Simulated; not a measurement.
# CaF2 (Fluorite): lattice thermal conductivity against temperature, fitted and tested on a withheld row

System: CaF2 (Fluorite), 1 Ca and 2 F in the cell, space group Fm-3m. Cell as run: a = 3.766, b = 3.766, c = 3.766 Å, angles 60.0, 60.0, 60.0°, 3 atoms. From the study “Heat carried by phonons in CaF2 (Fluorite, Fm-3m)”.

Method: DFT LDA, scalar-relativistic, plane waves, PAW; PAW set soft_1. Settings shared by all rows: cutoff 420 eV, 8×8×8 k-mesh, fixed occupations, search for lower states off, third order supercell 4×4×4, pair cutoff 4.762 Å, distances inside cutoff 5, atoms in the supercell 192, q-mesh of the transport sums 21×21×21, isotopes natural, dipole term asked on, 8×8×8 q-mesh, PAW set soft 1. The program's warnings: phonon interpolation lacks quadrupole term, rigid motions undeclared and third order batch solves more supercells. A measured thermal conductivity near room temperature is 9.76 W/m/K (arXiv:1611.05481); the calculated 13.3 W/m/K differs by +36 %. The relaxed cell is 7 % smaller in volume than the database cell, which stiffens most phonons and usually raises κ; no run here tested that. Four-phonon, defect and boundary scattering, which are left out, would lower the calculated value; thermal expansion is left out too. The conductivities include the coherence part between close branches; the shares for grains, isotopes, branches and paths are of the relaxation-time populations alone.

Computed values, one withheld:

| temperature (K) | lattice thermal conductivity (W/m/K) |
| --- | --- |
| 100 | 51.06 |
| 150 | 28.08 |
| 200 | 20.17 |
| 300 | 13.32 |
| 400 | 10.09 |
| 500 | 8.19 |
| 600 | ? |
| 800 | 5.36 |

Q: Fit the rows given and predict the lattice thermal conductivity at temperature = 600 K.

**Law.** When phonons scatter mainly on other phonons, their number grows with T and κ falls roughly as 1/T at high temperature, a straight line of ln κ against ln T. Only rows from 300 K up are used. In symbols, ln κ = c0 + c1 ln T, with lattice thermal conductivity in W/m/K.

**Fit.** Least squares on 4 rows: the means are 6.14863 for ln T and 2.17068 for ln κ; the sums about the means are Sxx = 0.514179 and Sxy = -0.476339. So c1 = Sxy/Sxx = -0.92641 and c0 = 2.17068 − c1 × 6.14863 = 7.8668.

| temperature (K) | ln T | ln κ | computed | fit | computed − fit |
| --- | --- | --- | --- | --- | --- |
| 300 | 5.7038 | 2.5893 | 13.32 | 13.233 | 0.087 |
| 400 | 5.9915 | 2.3115 | 10.09 | 10.137 | -0.047 |
| 500 | 6.2146 | 2.1029 | 8.19 | 8.244 | -0.054 |
| 800 | 6.6846 | 1.6790 | 5.36 | 5.334 | 0.026 |

The exponent is c1 = -0.926, against −1 for the simple law.

**Prediction.** At temperature = 600 K, ln T = 6.3969, the fit gives ln κ = 1.9406, so the law predicts 6.963 W/m/K. The computed value is 6.93 W/m/K, 0.033 below the prediction (0.5 % of it). The row lies between fitted rows, so this is an interpolation.

Cost of the run (finite-displacement phonons and thermal conductivity, LDA, CaF2, 3 atoms in the unit cell, k-mesh 8×8×8, cutoff 420 eV, q-mesh 8×8×8, third-order supercell 4×4×4, dense mesh 21×21×21): 12 min of wall time on 1 × NVIDIA GB200 (shared by up to 2 runs) with 18 threads of Arm Neoverse V2, shared host.

[Hosts, paths, dates, database ids (printed as entryN), source tags and the programs' standing remarks are cut or masked in the printed files.]

[A step with changed settings may run another functional than the one named; its input shows which.]
